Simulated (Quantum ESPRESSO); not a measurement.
## Fixed-spin-moment curve of Fe4N

Wanted: E(M) for Fe4N from a parallel start.

Method: PBEsol; plane waves with GBRV 1.5 PBEsol potentials, no spin-orbit coupling, in Quantum ESPRESSO 7.5.

## 1. Starting point

Symmetry: Pm-3m, No. 221, cubic system. The conventional cell has a = 3.674 Å, b = 3.674 Å, c = 3.674 Å, α = 90.00°, β = 90.00°, γ = 90.00°. Nearest to Fe lie 2 N at 1.84 Å. Fe has 12 Fe at 2.60 Å nearest. Nearest to N lie 6 Fe at 1.84 Å. Farther neighbours and most contacts between anions are not listed.

As a file:

```cif
data_structure
_symmetry_space_group_name_H-M 'P 1'
_symmetry_Int_Tables_number 1
_cell_length_a 3.6737
_cell_length_b 3.6737
_cell_length_c 3.6737
_cell_angle_alpha 90.000
_cell_angle_beta 90.000
_cell_angle_gamma 90.000
_cell_volume 49.58
loop_
_atom_site_label
_atom_site_type_symbol
_atom_site_fract_x
_atom_site_fract_y
_atom_site_fract_z
_atom_site_occupancy
Fe1 Fe 0.00000 0.50000 0.50000 1
Fe2 Fe 0.50000 0.50000 0.00000 1
Fe3 Fe 0.50000 0.00000 0.50000 1
Fe4 Fe 0.00000 0.00000 0.00000 1
N5 N 0.50000 0.50000 0.50000 1
```

The cell comes from Materials Project 2023-11-01, a database of computed structures, and need not be the stable phase.

## 2. No moment imposed

pw.in

```
&CONTROL
  calculation = 'scf'
  prefix = 'pwscf'
  outdir = './tmp'
  pseudo_dir = './pseudo'
  disk_io = 'nowf'
/
&SYSTEM
  ibrav = 0
  celldm(1) = 8
  nat = 5
  ntyp = 2
  ecutwfc = 40
  ecutrho = 280
  nbnd = 51
  occupations = 'smearing'
  smearing = 'fd'
  degauss = 0.00367493
  nspin = 2
  starting_magnetization(1) = 0.175
  starting_magnetization(2) = 0
/
&ELECTRONS
  conv_thr = 1d-08
  electron_maxstep = 150
  mixing_beta = 0.3
/
ATOMIC_SPECIES
Fe     55.8450 fe_pbesol_v1.5.uspp.F.UPF
N      14.0070 n_pbesol_v1.2.uspp.F.UPF
CELL_PARAMETERS alat
   0.8677794801790    0.0000000000000    0.0000000000000
   0.0000000000000    0.8677794801790    0.0000000000000
   0.0000000000000    0.0000000000000    0.8677794801790
ATOMIC_POSITIONS crystal
Fe      0.0000000000    0.5000000000    0.5000000000
Fe      0.5000000000    0.5000000000    0.0000000000
Fe      0.5000000000    0.0000000000    0.5000000000
Fe      0.0000000000    0.0000000000    0.0000000000
N       0.5000000000    0.5000000000    0.5000000000
K_POINTS automatic
8 8 8 0 0 0
```

Launch:

```sh
$ OMP_NUM_THREADS=1 mpirun -n 2 pw.x -nk 2 -in pw.in > pw.out
```

The program printed:

```text
Program PWSCF v.7.5 starts

     Message from routine setup:
     using ibrav=0 with symmetry is DISCOURAGED, use correct ibrav instead

     K-points division:     npool     =       2
     Subspace diagonalization in iterative solution of the eigenvalue problem:

     G-vector sticks info
     --------------------
     sticks:   dense  smooth     PW     G-vecs:    dense   smooth      PW
     Sum        1085     609    193                26529    11459    2007

     Using Slab Decomposition

     bravais-lattice index     =            0
     lattice parameter (alat)  =       8.0000  a.u.
     unit-cell volume          =     334.5785 (a.u.)^3
     number of atoms/cell      =            5
     number of atomic types    =            2
     number of electrons       =        69.00
     number of Kohn-Sham states=           51
     kinetic-energy cutoff     =      40.0000  Ry
     charge density cutoff     =     280.0000  Ry
     scf convergence threshold =      1.0E-08
     mixing beta               =       0.3000
     number of iterations used =            8  plain     mixing
     Exchange-correlation= SLA  PW   PSX  PSC
                           (   1   4  10   8   0   0   0)

     celldm(1)=   8.000000  celldm(2)=   0.000000  celldm(3)=   0.000000
     celldm(4)=   0.000000  celldm(5)=   0.000000  celldm(6)=   0.000000

     crystal axes: (cart. coord. in units of alat)
               a(1) = (   0.867779   0.000000   0.000000 )
               a(2) = (   0.000000   0.867779   0.000000 )
               a(3) = (   0.000000   0.000000   0.867779 )

     reciprocal axes: (cart. coord. in units 2 pi/alat)
               b(1) = (  1.152366  0.000000  0.000000 )
               b(2) = (  0.000000  1.152366  0.000000 )
               b(3) = (  0.000000  0.000000  1.152366 )

     PseudoPot. # 1 for Fe read from file:
     fe_pbesol_v1.5.uspp.F.UPF
     Pseudo is Ultrasoft + core correction, Zval = 16.0
     Generated by new atomic code, or converted to UPF format
     Using radial grid of  861 points,  6 beta functions with:
                l(1) =   0
                l(2) =   0
                l(3) =   1
                l(4) =   1
                l(5) =   2
                l(6) =   2
     Q(r) pseudized with  8 coefficients,  rinner =    1.000   1.000   1.000
                                                       1.000   1.000

     PseudoPot. # 2 for N  read from file:
     n_pbesol_v1.2.uspp.F.UPF
     Pseudo is Ultrasoft + core correction, Zval =  5.0
     Generated by new atomic code, or converted to UPF format
     Using radial grid of  729 points,  4 beta functions with:
                l(1) =   0
                l(2) =   0
                l(3) =   1
                l(4) =   1
     Q(r) pseudized with  8 coefficients,  rinner =    0.900   0.900   0.900

     atomic species   valence    mass     pseudopotential
     Fe               16.00    55.84500     Fe( 1.00)
     N                 5.00    14.00700     N ( 1.00)

     Starting magnetic structure
     atomic species   magnetization
     Fe              0.175
     N               0.000

     48 Sym. Ops., with inversion, found

   Cartesian axes

     site n.     atom                  positions (alat units)
         1        Fe     tau(   1) = (   0.0000000   0.4338897   0.4338897  )
         2        Fe     tau(   2) = (   0.4338897   0.4338897   0.0000000  )
         3        Fe     tau(   3) = (   0.4338897   0.0000000   0.4338897  )
         4        Fe     tau(   4) = (   0.0000000   0.0000000   0.0000000  )
         5        N      tau(   5) = (   0.4338897   0.4338897   0.4338897  )

     number of k points=    35  Fermi-Dirac smearing, width (Ry)=  0.0037
                       cart. coord. in units 2pi/alat
        k(    1) = (   0.0000000   0.0000000   0.0000000), wk =   0.0019531
        k(    2) = (   0.0000000   0.0000000   0.1440458), wk =   0.0117188
        k(    3) = (   0.0000000   0.0000000   0.2880916), wk =   0.0117188
        k(    4) = (   0.0000000   0.0000000   0.4321374), wk =   0.0117188
        k(    5) = (   0.0000000   0.0000000  -0.5761832), wk =   0.0058594
        [... 30 further k-points ...]

     Dense  grid:    26529 G-vectors     FFT dimensions: (  40,  40,  40)

     Smooth grid:    11459 G-vectors     FFT dimensions: (  27,  27,  27)

     Check: negative core charge=   -0.000061
     Generating pointlists ...
     new r_m :   0.1790 (alat units)  1.4318 (a.u.) for type    1
     new r_m :   0.1790 (alat units)  1.4318 (a.u.) for type    2

     Initial potential from superposition of free atoms

     starting charge      65.0000, renormalised to      69.0000
     Starting wfcs are   56 randomized atomic wfcs

     Self-consistent Calculation

     iteration #  1     ecut=    40.00 Ry     beta= 0.30
     Davidson diagonalization with overlap
     ethr =  1.00E-02,  avg # of iterations =  3.5

     total energy              =   -1018.72306496 Ry
     estimated scf accuracy    <       9.11661200 Ry

     total magnetization       =     6.42 Bohr mag/cell
     absolute magnetization    =     6.59 Bohr mag/cell

     iteration #  2     ecut=    40.00 Ry     beta= 0.30
     Davidson diagonalization with overlap
     ethr =  1.00E-02,  avg # of iterations =  2.0

     total energy              =   -1017.52114387 Ry
     estimated scf accuracy    <      26.49680788 Ry

     total magnetization       =     2.48 Bohr mag/cell
     absolute magnetization    =     2.65 Bohr mag/cell

     iteration #  3     ecut=    40.00 Ry     beta= 0.30
     Davidson diagonalization with overlap
     ethr =  1.00E-02,  avg # of iterations =  2.0

     total energy              =   -1020.66069346 Ry
     estimated scf accuracy    <      13.21625103 Ry

     total magnetization       =     6.52 Bohr mag/cell
     absolute magnetization    =     6.97 Bohr mag/cell

     [... further iterations left out ...]

     iteration # 18     ecut=    40.00 Ry     beta= 0.30
     Davidson diagonalization with overlap
     ethr =  3.93E-08,  avg # of iterations =  1.4

     total energy              =   -1020.91788332 Ry
     estimated scf accuracy    <       0.00000031 Ry

     total magnetization       =     8.00 Bohr mag/cell
     absolute magnetization    =     8.33 Bohr mag/cell

     iteration # 19     ecut=    40.00 Ry     beta= 0.30
     Davidson diagonalization with overlap
     ethr =  4.53E-10,  avg # of iterations =  2.1

     total energy              =   -1020.91788339 Ry
     estimated scf accuracy    <       0.00000031 Ry

     total magnetization       =     8.00 Bohr mag/cell
     absolute magnetization    =     8.33 Bohr mag/cell

     iteration # 20     ecut=    40.00 Ry     beta= 0.30
     Davidson diagonalization with overlap
     ethr =  4.53E-10,  avg # of iterations =  1.8

     total energy              =   -1020.91788359 Ry
     estimated scf accuracy    <       0.00000001 Ry

     total magnetization       =     8.00 Bohr mag/cell
     absolute magnetization    =     8.32 Bohr mag/cell

     iteration # 21     ecut=    40.00 Ry     beta= 0.30
     Davidson diagonalization with overlap
     ethr =  1.82E-11,  avg # of iterations =  2.2

     Magnetic moment per site  (integrated on atomic sphere of radius R)
     atom   1 (R=0.179)  charge= 12.8224  magn=  1.5727
     atom   2 (R=0.179)  charge= 12.8224  magn=  1.5727
     atom   3 (R=0.179)  charge= 12.8224  magn=  1.5727
     atom   4 (R=0.179)  charge= 12.7598  magn=  2.6712
     atom   5 (R=0.179)  charge=  4.0776  magn= -0.0095

     End of self-consistent calculation

     [... lines left out ...]
     the Fermi energy is    18.5373 ev

!    total energy              =   -1020.91788362 Ry
     estimated scf accuracy    <          3.4E-09 Ry
     smearing contrib. (-TS)   =      -0.00403432 Ry
     internal energy E=F+TS    =   -1020.91384929 Ry

     The total energy is F=E-TS. E is the sum of the following terms:
     one-electron contribution =    -461.86237220 Ry
     hartree contribution      =     273.88110364 Ry
     xc contribution           =    -121.31912143 Ry
     ewald contribution        =    -711.61345931 Ry

     total magnetization       =     7.99 Bohr mag/cell
     absolute magnetization    =     8.32 Bohr mag/cell

     convergence has been achieved in  21 iterations

=------------------------------------------------------------------------------=
   JOB DONE.
=------------------------------------------------------------------------------=
```

The job ended after 64 s (2 MPI ranks of Arm Neoverse V2, shared host; peak memory 0.25 GiB).

Spin moment in the atom's sphere by atom:

```csv
atom,spin moment in the atom's sphere (μB)
Fe1,1.57
Fe2,1.57
Fe3,1.57
Fe4,2.67
N5,-0.01
```

Numbers from this step:

```yaml
smearing_term_ts: 0.05489 eV
magnetization: 7.994 μB
absolute_magnetization: 8.322 μB
final_state: ferromagnetic
```

## 3. Moment fixed at 0 μB

The two spin channels are filled to separate Fermi energies, so that the total moment meets the target. Half of the up one less the down one is the slope dE/dM.

pw.in, as its differences from that of step 2:

```diff
@@ -19,4 +19,5 @@
   nspin = 2
-  starting_magnetization(1) = 0.175
+  starting_magnetization(1) = 0.0088
   starting_magnetization(2) = 0
+  tot_magnetization = 0
 /
```

The program printed:

```text
     [... lines left out ...]
Program PWSCF v.7.5 starts
     [... lines left out ...]
     number of atoms/cell      =            5
     [... lines left out ...]
     number of electrons       =        69.00 (up:  34.50, down:  34.50)
     number of Kohn-Sham states=           51
     kinetic-energy cutoff     =      40.0000  Ry
     charge density cutoff     =     280.0000  Ry
     scf convergence threshold =      1.0E-08
     [... lines left out ...]
     48 Sym. Ops., with inversion, found
     [... lines left out ...]
     number of k points=    35  Fermi-Dirac smearing, width (Ry)=  0.0037
     [... lines left out ...]
     iteration # 18     ecut=    40.00 Ry     beta= 0.30
     [... lines left out ...]
     Magnetic moment per site  (integrated on atomic sphere of radius R)
     atom   1 (R=0.179)  charge= 12.8019  magn=  0.0001
     atom   2 (R=0.179)  charge= 12.8019  magn=  0.0001
     atom   3 (R=0.179)  charge= 12.8019  magn=  0.0001
     atom   4 (R=0.179)  charge= 12.7731  magn= -0.0000
     atom   5 (R=0.179)  charge=  4.0693  magn= -0.0001
     [... lines left out ...]
     the spin up/dw Fermi energies are    18.4180   18.4181 ev
!    total energy              =   -1020.83420849 Ry
     estimated scf accuracy    <          5.1E-09 Ry
     smearing contrib. (-TS)   =      -0.00670587 Ry
     [... lines left out ...]
     total magnetization       =     0.00 Bohr mag/cell
     absolute magnetization    =     0.00 Bohr mag/cell
     convergence has been achieved in  18 iterations
```

Run time: 55 s. Hardware: 2 MPI ranks; peak memory 0.25 GiB; 1.8 min of CPU time.

Numbers from this step:

| Quantity | Value |
| --- | --- |
| magnetization | 0 μB |
| absolute magnetization | 0 μB |
| half the difference of the two Fermi energies | 0 meV |
| largest moment | 0 μB |

## 4. Moment fixed at 1.079 μB

pw.in, as its differences from that of step 3:

```diff
@@ -19,5 +19,5 @@
   nspin = 2
-  starting_magnetization(1) = 0.0088
+  starting_magnetization(1) = 0.0169
   starting_magnetization(2) = 0
-  tot_magnetization = 0
+  tot_magnetization = 1.079
 /
```

The program printed:

```text
     [... lines left out ...]
Program PWSCF v.7.5 starts
     [... lines left out ...]
     number of atoms/cell      =            5
     [... lines left out ...]
     number of electrons       =        69.00 (up:  35.04, down:  33.96)
     number of Kohn-Sham states=           51
     kinetic-energy cutoff     =      40.0000  Ry
     charge density cutoff     =     280.0000  Ry
     scf convergence threshold =      1.0E-08
     [... lines left out ...]
     48 Sym. Ops., with inversion, found
     [... lines left out ...]
     number of k points=    35  Fermi-Dirac smearing, width (Ry)=  0.0037
     [... lines left out ...]
     iteration # 20     ecut=    40.00 Ry     beta= 0.30
     [... lines left out ...]
     Magnetic moment per site  (integrated on atomic sphere of radius R)
     atom   1 (R=0.179)  charge= 12.8027  magn=  0.3666
     atom   2 (R=0.179)  charge= 12.8027  magn=  0.3666
     atom   3 (R=0.179)  charge= 12.8027  magn=  0.3666
     atom   4 (R=0.179)  charge= 12.7726  magn= -0.0351
     atom   5 (R=0.179)  charge=  4.0696  magn= -0.0142
     [... lines left out ...]
     the spin up/dw Fermi energies are    18.3814   18.4422 ev
!    total energy              =   -1020.83540768 Ry
     estimated scf accuracy    <          8.8E-10 Ry
     smearing contrib. (-TS)   =      -0.00695272 Ry
     [... lines left out ...]
     total magnetization       =     1.08 Bohr mag/cell
     absolute magnetization    =     1.36 Bohr mag/cell
     convergence has been achieved in  20 iterations
```

The job ended after 61 s (2 MPI ranks; peak memory 0.25 GiB).

Spin moment in the atom's sphere by atom:

```csv
atom,spin moment in the atom's sphere (μB)
Fe1,0.367
Fe2,0.367
Fe3,0.367
Fe4,-0.035
N5,-0.014
```

Read from the output:

| Quantity | Value |
| --- | --- |
| magnetization | 1.079 μB |
| absolute magnetization | 1.364 μB |
| half the difference of the two Fermi energies | -30.4 meV |

(Part 1 of 2 ends here.)

[Logs and program files are shortened in this print: banners, set-up blocks, solver, clock and traceback lines can be left out without a mark of their own.]

[Logs are printed without paths, hosts, clocks, repeated set-up lines and the standing remarks that a program may print on its own settings, such as how far it seeks lower states.]

[Hosts, paths, dates, database ids (printed as entryN), source tags and the programs' standing remarks are cut or masked in the printed files.]

[Where a cell is said to come from a database of computed structures, the database is the Materials Project.]
